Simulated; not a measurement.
# H_i (bond centre, by Se) in Al2Se3 (Cc), charge −1, part 2 of 2

One charge state (−1) of a hydrogen interstitial in Al2Se3 (Cc), run in a cell of 40 host atoms with 1 H put in.

Plane-wave PAW DFT, PBEsol; relaxation and single points of a defect supercell at fixed charge in a uniform background.

So far: Set-up; Relaxing the atoms, PBEsol.

### Step 3. Levels and charges at this geometry

Level of this step: plane-wave PAW DFT, PBEsol; single point of a charged defect supercell on the structure relaxed with PBEsol.

This run also reports how far each state near the gap is spread.

File qm1.point/input.yaml:

```yaml
crystal:
  checkpoint: "../qm1.relax.run"
  host: checkpoint
total_charge: -1
basis:
  ecutwfc: 420
  xc_grid: 2
hamiltonian:
  xc: pbesol
kpoints:
  mp_grid: { grid: [1, 1, 1], shift: [0.25, 0.25, 0.25] }
scf:
  occupations: { method: fixed }
  max_iter: 80
output:
  forces: true
  eigenvalues: true
  charged_corrections:
    epsilon: [[6.2, 0.0, -0.07], [0.0, 6.31, 0.0], [-0.07, 0.0, 6.5]]
    static_epsilon: [[8.77, 0.0, -1.53], [0.0, 8.81, 0.0], [-1.53, 0.0, 12.2]]
    defect_position: [0.110909, 0.829314, 0.40158]
  eigenstates: { localisation: true }
  populations: true
  band_densities: [{ bands: [v1, v1] }, { bands: [c1, c1] }]
  write_density: true
  write_potential: true
  volumetric_format: npy
  elf: true
checkpoint:
  read: "../qm1.relax.run"
  write: "../qm1.point.run"
  compress: false
  write_wavefunctions: false
  write_every: 100000
```

Launch:

```sh
$ dft run input.yaml --threads 4 --pin off --max-ram 6594MiB --backend cpu --events-out ev --progress --plain --runs-dir out
```

Numbers of over 12 decimals in the logs are rounded to 6 here.

The log of the run:

```text
[...]
crystal.checkpoint: the structure is that of <dir>, a `relax` run, at its step 16: its result, under pbesol at a charge of -1 e; 41 atoms read, 0 with a starting moment; crystal.structure_sha256 for this input is
[...]
Crystal: 41 atoms, lattice volume = 981.585 Å³
Basis set: ecut = 420 eV, 19191 PW (Γ), exchange–correlation on 144×144×180 points (8 copies of the dense FFT grid, shifted against one another)
Bands: 261, of which v1, the nominal top of the filled ones, is band 217 counted from 1 (216 counted from 0)
Symmetry: 1 space group operations
[...]
k-points: 1
[...]
SCF iter   1: F=—  HF=-138613.268777 eV  |F-HF|=—  |Δ(HF+E_count)|=         —  Δρ=2.23e-6  dr2=8.05e-8  ethr=5.87e-11  ⟨swp⟩=3.0  Hψ=652  notcnv=0
[...]
SCF iter   2: F=-138613.268777 eV  HF=-138613.268777 eV  |F-HF|=1.29e-8  |Δ(HF+E_count)|=   1.69e-8  Δρ=1.50e-6  dr2=3.89e-8  ethr=1.85e-11  ⟨swp⟩=7.0  Hψ=1336  notcnv=0
SCF 1 converged in 2 iterations: F = -138613.268777 eV  dr2 = 3.89e-8
[...]
SCF converged after 2 iterations
Free energy (F): -138613.268777 eV
[...]
Internal energy: -138613.268777 eV  (E = F + TS)
E sigma→0 (E₀):  -138613.268777 eV
Fermi energy:    5.829013 eV
[...]
--- Forces (eV/Å), atoms counted from 1 ---
  atom   1  Al    -0.00574533    -0.00057418     0.00148921
  atom   2  Al     0.00732464    -0.00428549     0.00032134
  [... 3 atoms left out ...]
  atom   6  Al     0.00287838    -0.00353634    -0.00242023
  [... 2 atoms left out ...]
  atom   9  Al    -0.00916889     0.00378085    -0.00073091
  [... 3 atoms left out ...]
  atom  13  Al    -0.00793361    -0.00615268     0.00342878
  [... 4 atoms left out ...]
  atom  18  Se     0.00407353    -0.00332794    -0.00071429
  [... 2 atoms left out ...]
  atom  21  Se     0.00033163     0.00156320     0.00503916
  [... 5 atoms left out ...]
  atom  27  Se     0.00332864    -0.00058255    -0.00431829
  [... 5 atoms left out ...]
  atom  33  Se     0.01004851     0.00866428     0.00667035
  [... 6 atoms left out ...]
  atom  40  Se    -0.00301846    -0.00210723     0.00518558
  atom  41  H      0.01646499    -0.00512884    -0.01028796
  max |Σ_I F_I| component: 2.25e-5 eV/Å
[...]
F Makov-Payne    = n/a  (the rows are of the electrons' constant alone; dft place-levels tells what screens the charge)
[...]
--- Band table (eV) ---
[...]
--- Löwdin populations: 41 sites ---
  site symbol       q [e]
     0     Al      2.5305
     1     Al      2.5247
  [... 3 atoms left out ...]
     5     Al      2.5074
  [... 2 atoms left out ...]
     8     Al      2.5669
  [... 3 atoms left out ...]
    12     Al      2.5022
  [... 4 atoms left out ...]
    17     Se     16.3498
  [... 2 atoms left out ...]
    20     Se     16.3367
  [... 5 atoms left out ...]
    26     Se     16.2314
  [... 5 atoms left out ...]
    32     Se     16.2370
  [... 6 atoms left out ...]
    39     Se     16.2281
    40      H      1.1972
  spilling = 0.004316 (of n_electrons = 434.000000)
--- Band densities, each state counted as filled ---
  window                                       electrons  max residual (eV)  cut levels
  bands: [v1, v1]                               2.000000            6.9e-10           0
  bands: [c1, c1]                               2.000000             6.0e-5           0
```

It took 11 s on 4 threads of Arm Neoverse V2, shared host; peak memory 1.6 GiB; 41 s of CPU time.

States next to the filling edge at the first k-point, on the run's own zero (eigenstates.tsv). The participation number counts the atoms that a state is spread over, of 41; bands count from 0.

| spin | band | energy (eV) | occupation | participation | largest share on | share |
| --- | --- | --- | --- | --- | --- | --- |
| both | 211 | 5.258 | 2.00 | 18.3 | Se19 | 0.12 |
| both | 212 | 5.363 | 2.00 | 14.5 | Se23 | 0.16 |
| both | 213 | 5.445 | 2.00 | 13.4 | Se22 | 0.18 |
| both | 214 | 5.556 | 2.00 | 15.0 | Se33 | 0.14 |
| both | 215 | 5.735 | 2.00 | 13.1 | Se20 | 0.15 |
| both | 216 | 5.829 | 2.00 | 11.2 | Se24 | 0.18 |
| both | 217 | 8.221 | 0.00 | 20.8 | Al7 | 0.14 |
| both | 218 | 8.391 | 0.00 | 32.8 | Al6 | 0.07 |
| both | 219 | 8.447 | 0.00 | 29.2 | Al8 | 0.07 |
| both | 220 | 8.518 | 0.00 | 32.1 | Al16 | 0.07 |
| both | 221 | 8.616 | 0.00 | 33.9 | Al6 | 0.07 |

Under PBEsol at one point at (¼, ¼, ¼), the highest filled state is spread over 11 of 41 atoms, and the lowest empty one, 2.39 eV above it, is spread over 21 of 41 atoms.

Valence electrons by atom (Löwdin), nearest atoms first, with the excess over far atoms of the same element, which can also hold differences between inequivalent host sites (the log counts sites from 0):

| atom | distance from the centre (Å) | electrons | excess |
| --- | --- | --- | --- |
| H41 | 0.19 | 1.197 | - |
| Al9 | 1.40 | 2.567 | 0.041 |
| Se33 | 2.53 | 16.237 | -0.036 |
| Se27 | 3.09 | 16.231 | -0.041 |
| Al13 | 3.10 | 2.502 | -0.024 |
| Se40 | 3.14 | 16.228 | -0.044 |
| Se18 | 3.26 | 16.350 | 0.077 |
| Al1 | 3.29 | 2.530 | 0.004 |

Smooth density of the highest filled band in the ac plane at fractional y = 0.829, through the centre, with atoms of Al and Se and H within 0.45 Å of it.

Values in units of 1e-2 Å⁻³, 13 rows by 16 columns, each cell a mean:
```
0.0 0.0 0.0 0.0 0.0 0.0 0.0 0.1 0.4 0.3 0.0 0.0 0.0 0.0 0.0 0.1
0.0 0.1 0.2 0.1 0.0 0.0 0.0 0.0 0.0 0.0 0.0 0.0 0.0 0.0 0.0 0.0
0.1 0.1 0.1 0.0 0.1 0.0 0.0 0.0 0.1 0.4 0.9 0.5 0.0 0.0 0.0 0.0
1.0 0.4 0.1 0.1 0.1 0.0 0.0 0.1 0.7 2.1 3.0 0.1 2.0 0.4 0.1 0.7
2.6 0.3 0.6 0.5 0.1 0.1 0.1 0.1 0.4 0.4 1.2 6.0 6.3 1.0 0.3 2.4
0.4 0.3 0.6 0.3 0.0 0.1 0.1 0.0 0.1 0.0 0.4 1.1 0.8 0.1 0.2 0.8
0.0 0.2 0.2 0.0 0.0 0.0 0.0 0.1 0.3 0.2 0.0 0.0 0.0 0.0 0.1 0.1
0.5 2.2 2.0 0.2 0.0 0.1 0.0 0.1 0.1 0.1 0.0 0.0 0.0 0.1 0.1 0.0
0.2 0.6 0.5 0.1 0.5 0.2 0.1 0.1 0.0 0.0 0.1 0.1 0.0 0.0 0.0 0.0
0.0 0.0 0.0 0.1 0.2 0.2 0.5 0.2 0.1 0.4 1.3 1.3 0.3 0.0 0.0 0.0
0.3 0.2 0.0 0.0 0.0 0.1 0.2 0.1 0.1 0.2 0.9 0.8 1.7 0.3 0.0 0.1
0.5 0.2 0.1 0.1 0.0 0.0 0.0 0.0 0.0 0.1 1.1 2.6 1.6 0.3 0.0 0.2
0.1 0.0 0.1 0.0 0.0 0.0 0.0 0.2 0.3 0.1 0.1 0.1 0.1 0.0 0.0 0.1
```
Columns run along a (9.9 Å), rows up along c (13.5 Å). Atoms in or near the plane, at fractional coordinates: Al at (0.47, 0.14), Al at (0.50, 0.59), Al at (0.00, 0.43), Al at (0.01, 0.93), Se at (0.70, 0.20), Se at (0.70, 0.71), Se at (0.22, 0.89), H at (0.12, 0.40).

Smooth density of the lowest empty band in the ac plane at fractional y = 0.829, through the centre, with atoms of Al and Se and H within 0.45 Å of it.

Ten even steps from '0' (0.000 Å⁻³) to '9' (0.070 Å⁻³), each cell a mean:
```
0000000000000010000000000000
0000000000000110000000000000
0000000000000000000000000000
0000000000000000000000000000
0000000000000000000000000000
0000000000000000000000000000
0000000000000000000000000000
0000000000000000000000000000
0000000000000000000000000000
0000000000000000000000000000
0000000000000000000000000000
0000000000000000000000000000
0000000000000000000000000000
0000000000000000000000000000
0000000110000000000000000000
0000000110000000000000000000
0000000100110000000000000000
0000000000000000000000000000
0000000000111000000000000000
0000000123663210000000000000
0000000125994221000100000000
0000000013797532000000000000
0000000001233321000000000000
0000000000000000000000000000
```
Columns run along a (9.9 Å), rows up along c (13.5 Å). Atoms in or near the plane, at fractional coordinates: Al at (0.47, 0.14), Al at (0.50, 0.59), Al at (0.00, 0.43), Al at (0.01, 0.93), Se at (0.70, 0.20), Se at (0.70, 0.71), Se at (0.22, 0.89), H at (0.12, 0.40).

Valence density in the ac plane at fractional y = 0.829, through the centre, with atoms of Al and Se and H within 0.45 Å of it. It is the smooth field of the valence electrons, not physical close to the nuclei.

Ten steps, logarithmic in the rise over the least value, from '0' (0 e/Å³) to '9' (18 e/Å³), each cell a mean:
```
0011100000001233321000001111
0012222210001233321000011111
1122466531000111110000000111
0112477532000000000000000000
0011234321000000000000000000
0001121100000000012332100000
0111111000000001136885210000
1222110000000011236996310001
2322110000111101223443210011
2222100001111100111111000011
1111000000111111100000000011
1110000000000111110000000111
0111000000000122211000001110
1233210000000122221000011111
1234311111110111110000000001
0111111244321000000000000000
0000012467531000000000000000
0000012345421100112332100000
0000111222221111236885210000
1122111111111011236996310000
2233211000110001223553210001
2232210000011111111111000001
1222100000001111100000000001
1111000000001122210000000011
```
Columns run along a (9.9 Å), rows up along c (13.5 Å). Atoms in or near the plane, at fractional coordinates: Al at (0.47, 0.14), Al at (0.50, 0.59), Al at (0.00, 0.43), Al at (0.01, 0.93), Se at (0.70, 0.20), Se at (0.70, 0.71), Se at (0.22, 0.89), H at (0.12, 0.40).

### Step 4. What came out

```
charge                                                                 : −1
total moment                                                           : none, the run has no spin polarisation
energy gained in the first finished relaxation of this state as set up : 7.90 eV, from the start as set up
largest displacement from the places given at the start                : 1.32 Å
neighbours of H41                                                      : Al 1.58, Se 2.37, Al 3.07, Al 3.16, Se 3.20, Se 3.24 Å
highest filled state at the first k-point                              : spread over 11 of 41 atoms
lowest empty state at the first k-point                                : 2.39 eV above it, spread over 21 of 41 atoms
```

**Reading.** At charge −1 the cell relaxes by 7.90 eV from its start (a figure that depends in part on that start) in its first finished relaxation; after the last one (PBEsol) atoms stand up to 1.32 Å from the places given at the start; at the first k-point the highest filled state is spread over 11 of 41 atoms and the lowest empty one lies 2.39 eV above it. The energy fell by 7.901 eV from the randomly displaced start; against the sites as typed, Se33 ends farthest off, by 1.32 Å, once the mean shift is taken out. Limits: one k-point off the zone centre stands for the whole zone; PBEsol makes the gap too small and tends to spread out bound carriers.

[Logs are printed without paths, hosts, clocks, repeated set-up lines and the standing remarks that a program may print on its own settings, such as how far it seeks lower states.]

[Hosts, paths, dates, database ids (printed as entryN), source tags and the programs' standing remarks are cut or masked in the printed files.]

[A defect's name tells the site on which it was built; relaxed atoms can leave that site.]

[For some hosts the program warned that the k-mesh of the response run may be too coarse for force constants and the static dielectric constant; such warnings are not shown here.]
